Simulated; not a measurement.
# Charge state +1 of H_i (bond centre, by F) in LiNbF6 (R-3), part 2 of 2

Wanted: the geometry of H_i (bond centre, by F) at charge +1 in LiNbF6 (R-3), and the states that it brings. We take a cell of 64 host atoms with 1 H put in.

Plane-wave PAW DFT, PBEsol; relaxation and single points of a defect supercell at fixed charge in a uniform background.

So far. Step 2 (Relaxing the atoms, PBEsol): Among the atoms that came to bonding distance: F31–H65 1.14 Å (from 3.48).

## (3) Single point

Level of this step: plane-wave PAW DFT, PBEsol; single point of a charged defect supercell on the structure relaxed with PBEsol.

This run also reports how far each state near the gap is spread.

qp1.point/input.yaml

```yaml
crystal:
  checkpoint: "../qp1.relax_smeared.run"
  host: checkpoint
total_charge: 1
basis:
  ecutwfc: 420
  xc_grid: 2
hamiltonian:
  xc: pbesol
kpoints:
  mp_grid: { grid: [1, 1, 1] }
scf:
  occupations: { method: fermi_dirac, width: 0.01 }
  max_iter: 80
output:
  forces: true
  eigenvalues: true
  charged_corrections:
    epsilon: 2.11
    static_epsilon: 6.37
    defect_position: [0.438312, 0.532035, 0.590887]
  eigenstates: { localisation: true }
  populations: true
  band_densities: [{ bands: [v1, v1] }, { bands: [c1, c1] }]
  write_density: true
  write_potential: true
  volumetric_format: npy
  elf: true
checkpoint:
  read: "../qp1.relax_smeared.run"
  write: "../qp1.point.run"
  compress: false
  write_wavefunctions: false
  write_every: 100000
```

On the command line:

```sh
dft run input.yaml --threads 4 --pin off --max-ram 7536MiB --backend cpu --events-out ev --progress --plain --runs-dir out
```

Numbers of over 12 decimals in the logs are rounded to 6 here.

The program printed:

```text
[...]
crystal.checkpoint: the structure is that of <dir>, a `relax` run, at its step 23: its result, under pbesol at a charge of 1 e; 65 atoms read, 0 with a starting moment; crystal.structure_sha256 for this input is
[...]
Crystal: 65 atoms, lattice volume = 972.017 Å³
Basis set: ecut = 420 eV, 18907 PW (Γ), exchange–correlation on 150×150×150 points (8 copies of the dense FFT grid, shifted against one another)
Bands: 297, of which v1, the nominal top of the filled ones, is band 232 counted from 1 (231 counted from 0)
Symmetry: 1 space group operations
[...]
k-points: 1
[...]
SCF iter   1: F=—  HF=-76094.514095 eV  |F-HF|=—  |Δ(HF+E_count)|=         —  Δρ=1.90e-6  dr2=8.13e-8  ethr=5.54e-11  ⟨swp⟩=3.0  Hψ=484  notcnv=0
[...]
SCF iter   2: F=-76094.514095 eV  HF=-76094.514095 eV  |F-HF|=6.16e-9  |Δ(HF+E_count)|=   4.79e-9  Δρ=1.25e-6  dr2=4.30e-8  ethr=1.75e-11  ⟨swp⟩=7.0  Hψ=1561  notcnv=0
SCF 1 converged in 2 iterations: F = -76094.514095 eV  dr2 = 4.30e-8
[...]
SCF converged after 2 iterations
Free energy (F): -76094.514095 eV
[...]
Internal energy: -76094.514095 eV  (E = F + TS)
E sigma→0 (E₀):  -76094.514095 eV
Fermi energy:    1.577497 eV
[...]
--- Forces (eV/Å), atoms counted from 1 ---
  atom   1  Li    -0.00013895     0.00004156    -0.00021334
  atom   2  Nb    -0.00036263    -0.00029439     0.00030767
  [... 9 atoms left out ...]
  atom  12  F      0.00105261    -0.00006633    -0.00138258
  [... 8 atoms left out ...]
  atom  21  F     -0.00079424    -0.00018346    -0.00024368
  [... 3 atoms left out ...]
  atom  25  Li    -0.00015198    -0.00032071    -0.00020192
  [... 4 atoms left out ...]
  atom  30  F      0.00047204     0.00009936    -0.00096790
  atom  31  F      0.00102651    -0.00045804    -0.00054554
  [... 3 atoms left out ...]
  atom  35  F      0.00123990    -0.00044295    -0.00116845
  [... 12 atoms left out ...]
  atom  48  F     -0.00026090    -0.00085113     0.00068851
  [... 6 atoms left out ...]
  atom  55  F      0.00012277    -0.00001167    -0.00019196
  [... 2 atoms left out ...]
  atom  58  Nb     0.00003237     0.00172219     0.00144872
  [... 6 atoms left out ...]
  atom  65  H     -0.00166039     0.00080625     0.00211553
  max |Σ_I F_I| component: 3.79e-5 eV/Å
--- Charged-cell corrections in eV (Makov–Payne, q = +1.000 e, ε = 2.110 of the electrons, 6.370 with the ions) ---
[...]
E_corr1          = +0.994919  (monopole, q²α_M/2εL)
  F Makov-Payne    = n/a  (the rows are of the electrons' constant alone; dft place-levels tells what screens the charge)
[...]
--- Band table (eV) ---
[...]
--- Löwdin populations: 65 sites ---
  site symbol       q [e]
     0     Li      2.2398
     1     Nb     11.0495
  [... 9 atoms left out ...]
    11      F      7.3860
  [... 8 atoms left out ...]
    20      F      7.3708
  [... 3 atoms left out ...]
    24     Li      2.2200
  [... 4 atoms left out ...]
    29      F      7.4071
    30      F      7.4070
  [... 3 atoms left out ...]
    34      F      7.3390
  [... 12 atoms left out ...]
    47      F      7.3708
  [... 6 atoms left out ...]
    54      F      7.3604
  [... 2 atoms left out ...]
    57     Nb     11.0460
  [... 6 atoms left out ...]
    64      H      0.5481
  spilling = 0.004262 (of n_electrons = 464.000000)
--- Band densities, each state counted as filled ---
  window                                       electrons  max residual (eV)  cut levels
  bands: [v1, v1]                               2.000000            9.6e-10           0
  bands: [c1, c1]                               2.000000             2.9e-5           0
```

Elapsed: 5.6 s, on 4 threads of Arm Neoverse V2, shared host; peak memory 1.1 GiB.

States next to the filling edge at the first k-point, on the run's own zero (eigenstates.tsv). The participation number counts the atoms that a state is spread over, of 65; bands count from 0.

```csv
spin,band,energy (eV),occupation,participation,largest share on,share
both,226,-1.067,2.00,9.3,F62,0.12
both,227,-1.025,2.00,17.9,F40,0.09
both,228,-1.010,2.00,20.0,F40,0.08
both,229,-0.939,2.00,18.3,F13,0.09
both,230,-0.933,2.00,18.6,F13,0.09
both,231,-0.811,2.00,16.0,F47,0.07
both,232,3.966,0.00,4.6,Nb18,0.33
both,233,4.014,0.00,4.6,Nb58,0.34
both,234,4.061,0.00,4.6,Nb18,0.34
both,235,4.109,0.00,4.7,Nb58,0.32
both,236,4.251,0.00,4.8,Nb58,0.34
```

Under PBEsol at the zone centre alone, the highest filled state is spread over 16 of 65 atoms, and the lowest empty one, 4.78 eV above it, is spread over 5 of 65 atoms.

Valence electrons by atom (Löwdin), nearest atoms first, with the excess over far atoms of the same element, which can also hold differences between inequivalent host sites (the log counts sites from 0):

```csv
atom,distance from the centre (Å),electrons,excess
F30,1.00,7.407,0.009
Nb58,1.12,11.046,-0.006
F48,1.92,7.371,-0.028
H65,1.96,0.548,-
F12,2.04,7.386,-0.012
F55,2.14,7.360,-0.038
F21,2.32,7.371,-0.028
F35,2.96,7.339,-0.059
```

Smooth density of the highest filled band in the ab plane at fractional z = 0.591, through the centre, with atoms of F within 0.45 Å of it.

Ten steps, logarithmic in the rise over the least value, from '0' (0.00 Å⁻³) to '9' (0.26 Å⁻³), each cell a mean:
```
0000000000000000000000000132100
0000000000000000000000000134200
0000000000000000000000000027841
0000000000000000000000000026873
1000000000000000000000000002443
0000000000000000000000000000011
0000000000000000000000000023100
0000000000000000000000000147631
0000000000000000000000001349962
1000000000000000000000000245553
0000000000000000000000000013211
0000000000000000000000000000000
0000000000000000000000001233100
0000000000000000000000000145300
0000000000000000000000000048830
0000000000000000000000000038973
1000000000000000000000000003553
0000000000000000000000000000111
0000000000000000000000000023100
0000000000000000000000000037631
0000000000000000000000000237963
1000000000000000000000000134453
0000000000000000000000000012200
0000000000000000000000000000000
```
Columns run along a (11.1 Å), rows up along b (11.1 Å). Atoms in or near the plane, at fractional coordinates: F at (0.38, 0.37), F at (0.38, 0.12), F at (0.12, 0.38), F at (0.39, 0.88), F at (0.13, 0.88), F at (0.88, 0.38), F at (0.88, 0.12), F at (0.62, 0.38), F at (0.89, 0.88), F at (0.88, 0.62), F at (0.63, 0.88).

Smooth density of the lowest empty band in the ab plane at fractional z = 0.591, through the centre, with atoms of F within 0.45 Å of it.

Ten steps, logarithmic in the rise over the least value, from '_' (0.00 Å⁻³) to '@' (0.20 Å⁻³), each cell a mean:
```
__________________________....________________________________
______________________________________________________________
______________________________________________________________
______________________________________________________________
______________________________________________________________
______________________________________________________________
______________________________________________________________
____________________....______________________________________
______________________..______________________________________
________________________..::--::..____________________________
____________________::----::====--..__________________________
____________________::++####==--==::..________________________
______________________==##@@@@**......________________________
____________________::====**%%##--____________________________
____________________..==++::::::..____________________________
____________________::++%%**::::::::..________________________
____________________..--++++::__..::..________________________
______________________....::..________________________________
______________________________________________________________
______________________________________________________________
______________________________________________________________
______________________________________________________________
______________________________________________________________
________________________....__________________________________
```
Columns run along a (11.1 Å), rows up along b (11.1 Å). Atoms in or near the plane, at fractional coordinates: F at (0.38, 0.37), F at (0.38, 0.12), F at (0.12, 0.38), F at (0.39, 0.88), F at (0.13, 0.88), F at (0.88, 0.38), F at (0.88, 0.12), F at (0.62, 0.38), F at (0.89, 0.88), F at (0.88, 0.62), F at (0.63, 0.88).

ELF in the ab plane at fractional z = 0.591, through the centre, with atoms of F within 0.45 Å of it. It is the smooth field of the valence electrons, not physical close to the nuclei.

Ten even steps from '_' (0.00) to '@' (0.82), each cell a mean:
```
==::**%%##==..__::++####==::--==::==%%%%**::____--**##++::==**
--::##@@@@@@++__..**@@@@%%**::::::++@@@@@@##::__--%%@@@@##==--
....**@@%%@@%%--__--@@@@##%%##::..==%%%%%%@@**....**@@%%%%%%==
::__--##@@@@@@**..__++@@@@@@@@**....**@@@@@@%%--__..##@@@@@@%%
--____::**####==..____==##%%%%**::__..++####**::____..==##%%##
..______..::..__________..::----..______..::..____....__..::::
________________..--++--..______________________--**##++::____
________________--##@@@@**--__________________..++@@@@@@%%++..
..______________--##@@@@@@##::__________________==%%@@%%@@@@++
::________________--%%@@@@%%==__________________..==%%@@%%@@##
..__________________::++**++::______________________::++****==
....::::..__________......::::..__......________..::......::::
::--##%%**--____..==**++::::++==::++####==..__..==####++::--++
::--%%@@@@%%==__..**@@@@%%==--==::**@@@@@@++..__==%%@@@@##----
..::%%%%##@@%%::__==@@@@%%%%++....++@@%%@@@@==__::##@@%%%%%%--
::..++%%@@@@@@++__..**@@@@@@@@==..::##@@@@@@##..__--%%@@@@@@##
--__..==##%%##==____..==##%%%%**..__::**####++..____::++##%%**
..______..::::__________..::----..____..::::..____....__..::::
________________..==##**==..____________________::**##**--____
________________::##@@@@@@##--________________..==%%@@@@@@**::
..______________..**@@@@%%@@%%--________________--%%@@%%@@@@**
--________________::**@@%%@@@@++..________________--##@@@@@@##
..__________________..--++**++--____________________::==++++==
....::::..______....::....::::..__..::::..______..::......----
```
Columns run along a (11.1 Å), rows up along b (11.1 Å). Atoms in or near the plane, at fractional coordinates: F at (0.38, 0.37), F at (0.38, 0.12), F at (0.12, 0.38), F at (0.39, 0.88), F at (0.13, 0.88), F at (0.88, 0.38), F at (0.88, 0.12), F at (0.62, 0.38), F at (0.89, 0.88), F at (0.88, 0.62), F at (0.63, 0.88).

From the caveats of place-levels on the PBEsol run of this state at the zone centre alone, each cut to its opening words:

- charge +1: it parts from the run at its places by a charge that spreads by about 4 Å along one vector (1.6 Å or more is wide), by its potential at epsilon 2.11, taken for [...]
- charge +1: its only k-point is the zone centre, where a defect's energies can be off by tenths of an eV or more
- charge +1: its alignment with the host at atomic sites is doubtful: the mean over the far sites moves by +0.0614 eV from their farther parts to their nearer, more than [...]
- charge +1: the far atoms show a dipole or second moment of the defect's charge, for which the correction takes or leaves out 0.367 eV: further moments aren't read, and [...]
- charge +1: its displacements don't fall off away from the defect: farther atoms stand 0.074 Å off the host's places

## (4) Summary of results

```yaml
charge: +1
total_moment: none, the run has no spin polarisation
energy_gained_in_the_first_finished_relaxation_of_this_state_as_set_up: 17.88 eV, from the start as set up
largest_displacement_from_the_places_given_at_the_start: 1.96 Å
neighbours_of_h65: F 1.14, F 1.14, Li 2.24, F 2.74, F 2.74, F 2.80, F 2.81 Å
highest_filled_state_at_the_first_k_point: spread over 16 of 65 atoms
lowest_empty_state_at_the_first_k_point: 4.78 eV above it, spread over 5 of 65 atoms
```

What this shows: At charge +1 the cell relaxes by 17.88 eV from its start (a figure that depends in part on that start) in its first finished relaxation; after the last one (PBEsol) atoms stand up to 1.96 Å from the places given at the start; at the first k-point the highest filled state is spread over 16 of 65 atoms and the lowest empty one lies 4.78 eV above it. place-levels (PBEsol) holds charge +1 at 0 μB. The energy fell by 17.879 eV from the randomly displaced start; against the sites as typed, H65 ends farthest off, by 1.96 Å, once the mean shift is taken out. H65 ends 1.96 Å from where it was put, so the defect's name tells the start alone. Against a neutral run at the same places, place-levels reads the difference in charge as wide (4.01 Å where it is widest against the cell, wide from 1.57 Å); the carrier so read can be that of either run. Keep in mind: sampling at the zone centre alone can move energies of charged and open-shell states by tenths of an eV or more in cells of this size; PBEsol makes the gap too small and tends to spread out bound carriers.

[Logs are printed without paths, hosts, clocks, repeated set-up lines and the standing remarks that a program may print on its own settings, such as how far it seeks lower states.]

[Hosts, paths, dates, database ids (printed as entryN), source tags and the programs' standing remarks are cut or masked in the printed files.]

[A defect's name tells the site on which it was built; relaxed atoms can leave that site.]

[For some hosts the program warned that the k-mesh of the response run may be too coarse for force constants and the static dielectric constant; such warnings are not shown here.]
